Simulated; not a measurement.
# The substitutional impurity Pt_Al in AlN (F-43m) at charge −1, part 2 of 2

Wanted: the geometry of Pt_Al at charge −1 in AlN (F-43m), and the states that it brings. We take a cell of 54 host atoms with 1 Al taken out and 1 Pt put in.

Plane-wave PAW DFT, r2SCAN; relaxation and single points of a defect supercell at fixed charge in a uniform background.

So far: The starting structure; Relaxation, r2SCAN.

### Step 3. Levels and charges at this geometry

Level of this step: plane-wave PAW DFT, r2SCAN; single point of a charged defect supercell on the structure relaxed with r2SCAN; PAW set soft_1.

Defect states can disperse in a cell of this size, so the energy is taken again at a 2×2×2 shifted mesh, on the relaxed structure. This run also reports how far each state near the gap is spread.

The sampling is now a 2×2×2 shifted mesh.

Contents of qm1.point/input.yaml:

```yaml
crystal:
  checkpoint: "../qm1.relax.run"
  host: checkpoint
total_charge: -1
basis:
  ecutwfc: 500
  xc_grid: 2
hamiltonian:
  xc: r2scan
  pseudopotentials: { kind: paw, paw: { folder: soft_1 } }
kpoints:
  mp_grid: { grid: [2, 2, 2], shift: [0.5, 0.5, 0.5] }
scf:
  occupations: { method: fermi_dirac, width: 0.01 }
  max_iter: 60
output:
  forces: true
  eigenvalues: true
  charged_corrections:
    epsilon: 4.64
    static_epsilon: 8.51
    defect_position: [0.333333, 0.666667, 0.666667]
  eigenstates: { localisation: true }
  populations: true
  band_densities: [{ bands: [v1, v1] }, { bands: [c1, c1] }]
  write_density: true
  write_potential: true
  volumetric_format: npy
checkpoint:
  read: "../qm1.relax.run"
  write: "../qm1.point.run"
  compress: false
  write_wavefunctions: false
  write_every: 100000
```

The run is started by

```
> dft run input.yaml --threads 4 --pin off --max-ram 7536MiB --backend cpu --events-out ev --progress --plain --runs-dir out
```

Numbers of over 12 decimals in the logs are rounded to 6 here.

Log:

```text
[...]
crystal.checkpoint: the structure is that of <dir>, a `relax` run, at its step 15: its result, under r2scan at a charge of -1 e; 54 atoms read, 0 with a starting moment; crystal.structure_sha256 for this input is
[...]
Crystal: 54 atoms, lattice volume = 563.102 Å³
Basis set: ecut = 500 eV, 14331 PW (Γ), exchange–correlation on 144×144×144 points (8 copies of the dense FFT grid, shifted against one another)
Bands: 170, of which v1, the nominal top of the filled ones, is band 116 counted from 1 (115 counted from 0)
Symmetry: 1 space group operations
[...]
k-points: 4 of 8 (time reversal used)
[...]
Stability of the state it starts from, as read at its close in the unpolarized treatment: not read negative (Ritz values of 1 − χ₀K, real part plus size of imaginary part, from 1.1 to 1.6, by its mixing steps under no symmetry)
[...]
SCF iter   8: F=-37048.398747 eV  HF=-37048.398747 eV  |F-HF|=1.51e-9  |Δ(HF+E_count)|=   3.56e-8  Δρ=2.23e-6  dr2=2.05e-8  dr2_τ=3.47e-9  ethr=4.31e-11  ⟨swp⟩=15.0  Hψ=4527  notcnv=0
SCF 1 converged in 8 iterations: F = -37048.398747 eV  dr2 = 2.05e-8
[...]
SCF converged after 8 iterations
Free energy (F): -37048.398747 eV
[...]
Internal energy: -37048.398747 eV  (E = F + TS)
E sigma→0 (E₀):  -37048.398747 eV
Fermi energy:    9.220960 eV
[...]
--- Forces (eV/Å), atoms counted from 1 ---
  atom   1  Al     0.02891375     0.06029396     0.02648651
  atom   2  N     -0.04149777    -0.04376117    -0.03495819
  [... 2 atoms left out ...]
  atom   5  Al    -0.00007034     0.02259963    -0.03183126
  [... 7 atoms left out ...]
  atom  13  Al     0.06649553    -0.10234242     0.01750927
  [... 4 atoms left out ...]
  atom  18  N     -0.02783389    -0.03244686     0.01799874
  [... 2 atoms left out ...]
  atom  21  Al    -0.03174368     0.02217014    -0.00043324
  [... 1 atom left out ...]
  atom  23  Al     0.08150081     0.03143133     0.08236794
  [... 6 atoms left out ...]
  atom  30  N      0.10534915    -0.03113114     0.10547289
  [... 3 atoms left out ...]
  atom  34  N      0.01790143    -0.02997770    -0.03358496
  atom  35  Pt    -0.16382568     0.05543094    -0.16375478
  atom  36  N     -0.01881849    -0.06814661    -0.01696827
  [... 14 atoms left out ...]
  atom  51  Al     0.01703760    -0.10271103     0.06725106
  [... 3 atoms left out ...]
  max |Σ_I F_I| component: 5.67e-3 eV/Å
--- Charged-cell corrections in eV (Makov–Payne, q = -1.000 e, ε = 4.640 of the electrons, 8.510 with the ions) ---
[...]
E_corr1          = +0.542727  (monopole, q²α_M/2εL)
  F Makov-Payne    = n/a  (the rows are of the electrons' constant alone; dft place-levels tells what screens the charge)
[...]
--- Band table (eV) ---
[...]
[... further k-points left out ...]
--- Löwdin populations: 54 sites ---
  site symbol       q [e]
     0     Al      1.8971
     1      N      6.0542
  [... 2 atoms left out ...]
     4     Al      1.9332
  [... 7 atoms left out ...]
    12     Al      1.9152
  [... 4 atoms left out ...]
    17      N      5.9305
  [... 2 atoms left out ...]
    20     Al      1.9332
  [... 1 atom left out ...]
    22     Al      1.9778
  [... 6 atoms left out ...]
    29      N      6.1001
  [... 3 atoms left out ...]
    33      N      5.9306
    34     Pt     17.1582
    35      N      6.0184
  [... 14 atoms left out ...]
    50     Al      1.9152
  [... 3 atoms left out ...]
  spilling = 0.008118 (of n_electrons = 232.000000)
--- Band densities, each state counted as filled ---
  window                                       electrons  max residual (eV)  cut levels
  bands: [v1, v1]                               2.000000             2.5e-9           0
  bands: [c1, c1]                               2.000000             1.5e-4           0
```

Run time: 50 s. Hardware: 4 threads of Arm Neoverse V1, shared host; peak memory 2.6 GiB; 3.1 min of CPU time.

Under r2SCAN at a 2×2×2 shifted mesh the largest force component on this structure is 0.16 eV/Å, so it isn't at rest in these settings.

From eigenstates.tsv, first k-point; energies on the run's zero. The participation number counts the atoms that a state is spread over, of 54; bands count from 0.

```
spin  band  energy (eV)  occupation  participation  largest share on  share
both   110        6.927        2.00           31.2               N44   0.06
both   111        6.966        2.00           24.5               N30   0.08
both   112        7.483        2.00            3.5              Pt35   0.51
both   113        7.863        2.00            3.8              Pt35   0.48
both   114        8.822        2.00            4.4              Pt35   0.42
both   115        9.027        2.00            5.0               N30   0.34
both   116        9.621        0.00            4.5              Pt35   0.41
both   117       12.238        0.00           47.1              Al37   0.04
both   118       12.365        0.00           46.7              Al15   0.04
both   119       12.367        0.00           48.3               Al9   0.03
both   120       12.469        0.00           48.7              Pt35   0.04
```

Under r2SCAN at the first k-point of a 2×2×2 shifted mesh, the highest filled state is spread over 5 of 54 atoms, and the lowest empty one, 0.59 eV above it, is spread over 4 of 54 atoms.

Löwdin populations of the atoms near the centre, and their excess over far atoms of the same element, which can also hold differences between inequivalent host sites (the log counts sites from 0):

```csv
atom,distance from the centre (Å),electrons,excess
Pt35,0.44,17.158,-
N18,2.04,5.931,-0.127
N34,2.04,5.931,-0.127
N30,2.09,6.100,0.043
N36,2.28,6.018,-0.039
Al13,3.06,1.915,0.018
Al51,3.06,1.915,0.018
Al5,3.07,1.933,0.036
```

Smooth density of the highest filled band in the ac plane at fractional y = 0.667, through the centre, with atoms of Al and Pt within 0.45 Å of it.

Ten steps, logarithmic in the rise over the least value, from '_' (0.00 Å⁻³) to '@' (0.23 Å⁻³), each cell a mean:
```
____________......__________________________________
________....::----::........________________________
__....__..::----====--::......______________________
....::....--========++++--::::..________________....
----::::..--****==--++****--::..____....__........::
======--..::**%%**++--++**++::..____..::..........::
--====::::::==##@@%%##--==++==::____......__....__..
..::::....==**##%%@@%%==--====--..__________________
________..--**%%%%%%@@##++====--..__________________
__________::==**##****##**++----..__________________
__________..::==++==::==++==--::..__________________
____________....::::::....::::..______....__________
__________________..::::::..__________....__________
________________..--==--::::..______________________
________________..--====--......____________________
__________________..--==--..________________________
____________________..::::..________________________
______________________......________________________
____________________......__________________________
____________________......__________________________
______________________....__________________________
______......______........__________________________
________..__________..::..__________________________
______________________....__________________________
```
Columns run along a (9.3 Å), rows up along c (9.3 Å). Atoms in or near the plane, at fractional coordinates: Al at (0.00, 0.00), Al at (0.00, 0.33), Al at (0.00, 0.66), Al at (0.33, 0.01), Al at (0.33, 0.33), Pt at (0.33, 0.66), Al at (0.67, 0.00), Al at (0.66, 0.34), Al at (0.67, 0.67).

Smooth density of the lowest empty band in the ac plane at fractional y = 0.667, through the centre, with atoms of Al and Pt within 0.45 Å of it.

Ten steps, logarithmic in the rise over the least value, from '0' (0.00 Å⁻³) to '9' (0.26 Å⁻³), each cell a mean:
```
00122210012100000000000111
20233432123320000000001233
31234555314420000000001234
42245577632320000000011134
32354468972112321011111123
21465147994013442111111112
01465279874532332001101100
01344169868974211000000000
00222114698997420000000000
00011000598677531000000000
00000000145256542000000000
00000001334445542000000000
00000002356654432001100000
00000001235542222001100000
00000000111122100001100000
00000000000234320000100000
00000000000234432000000000
00000000000122332100000000
00000000001111111111000000
00000000001211000112100000
01100000000111000012110000
11210000011100000000121100
00110000001110000000122100
00000000000000000000011100
```
Columns run along a (9.3 Å), rows up along c (9.3 Å). Atoms in or near the plane, at fractional coordinates: Al at (0.00, 0.00), Al at (0.00, 0.33), Al at (0.00, 0.66), Al at (0.33, 0.01), Al at (0.33, 0.33), Pt at (0.33, 0.66), Al at (0.67, 0.00), Al at (0.66, 0.34), Al at (0.67, 0.67).

Electrostatic potential energy in the ac plane at fractional y = 0.667, through the centre, with atoms of Al and Pt within 0.45 Å of it. With pseudopotentials it is smooth inside the atoms' cores, unlike the true potential.

Ten even steps from '0' (-10 eV) to '9' (17 eV), each cell a mean:
```
96147751584157632782367524
22136764211257763121267752
43356777644467776533567776
66667776676557777765677777
65357653356435655663156656
34346620004655521244125312
32457610000366414523455224
94367730000056515972466328
96147762000036632683266525
22146776300046763221257642
32356777754567776533467765
65567777777777777765577777
65236655675567645663256555
34214521245246411243135311
32445414523446315424555225
93267525972466417962576329
95147632683267623772367525
22146763221257763221367642
43356776533467776533567775
66567766765567777765677777
65236654564146655663256655
35214521134125411244135311
32445514632555314424555224
94267624992367517962576328
```
Columns run along a (9.3 Å; values clipped at the 3rd and 97th percentile), rows up along c (9.3 Å). Atoms in or near the plane, at fractional coordinates: Al at (0.00, 0.00), Al at (0.00, 0.33), Al at (0.00, 0.66), Al at (0.33, 0.01), Al at (0.33, 0.33), Pt at (0.33, 0.66), Al at (0.67, 0.00), Al at (0.66, 0.34), Al at (0.67, 0.67).

From the caveats of place-levels on the r2SCAN run of this state at a 2×2×2 shifted mesh, each cut to its opening words:

- charge −1: it parts from the run at its places by a charge that spreads by about 2.1 Å along one vector (1.3 Å or more is wide), by its potential at epsilon 4.64, taken [...]
- charge −1: its alignment with the host at atomic sites is doubtful: the mean over the far sites moves by +0.2220 eV from their farther parts to their nearer, more than [...]

### Step 4. What came out

| Property | Result |
| --- | --- |
| charge | −1 |
| total moment | none, the run has no spin polarisation |
| energy over the lowest state of this charge, uncorrected | 0.27 eV |
| energy gained in the first finished relaxation of this state as set up | 4.76 eV, from the randomly displaced start |
| largest displacement from the ideal sites | 0.44 Å |
| neighbours of Pt35 | N 1.98, N 2.07, N 2.07, N 2.48, Al 2.63, Al 2.84, Al 2.84 Å |
| correction by place-levels, image charge and alignment (r2SCAN) | -0.18 eV |
| move of Pt35 off its site | 0.44 Å |
| highest filled state at the first k-point | spread over 5 of 54 atoms |
| lowest empty state at the first k-point | 0.59 eV above it, spread over 4 of 54 atoms |

At charge −1 the cell relaxes by 4.76 eV from its start (a figure that depends in part on that start) in its first finished relaxation; after the last one (r2SCAN) atoms stand up to 0.44 Å from the ideal sites; at the first k-point the highest filled state is spread over 5 of 54 atoms and the lowest empty one lies 0.59 eV above it. place-levels (r2SCAN) holds charge −1 at 2 μB (lowest) and 0 μB (0.27 eV over the lowest), and puts (0/−1) at 2.32 eV above the valence top, with a gap of 3.92 eV. Another run of this charge, with another spin or start, lies 0.27 eV lower under r2SCAN at a 2×2×2 shifted mesh, so this is not the ground state. The energy fell by 4.763 eV from the randomly displaced start; against the sites as typed, Pt35 ends farthest off, by 0.44 Å, once the mean shift is taken out. What this leaves open: r2SCAN makes the gap too small and tends to spread out bound carriers; spin–orbit coupling, which can matter with heavy atoms, is left out; force components of up to 0.16 eV/Å remain in a run at the final settings.

[Logs are printed without paths, hosts, clocks, repeated set-up lines and the standing remarks that a program may print on its own settings, such as how far it seeks lower states.]

[Hosts, paths, dates, database ids (printed as entryN), source tags and the programs' standing remarks are cut or masked in the printed files.]

[A defect's name tells the site on which it was built; relaxed atoms can leave that site.]

[For some hosts the program warned that the k-mesh of the response run may be too coarse for force constants and the static dielectric constant; such warnings are not shown here.]
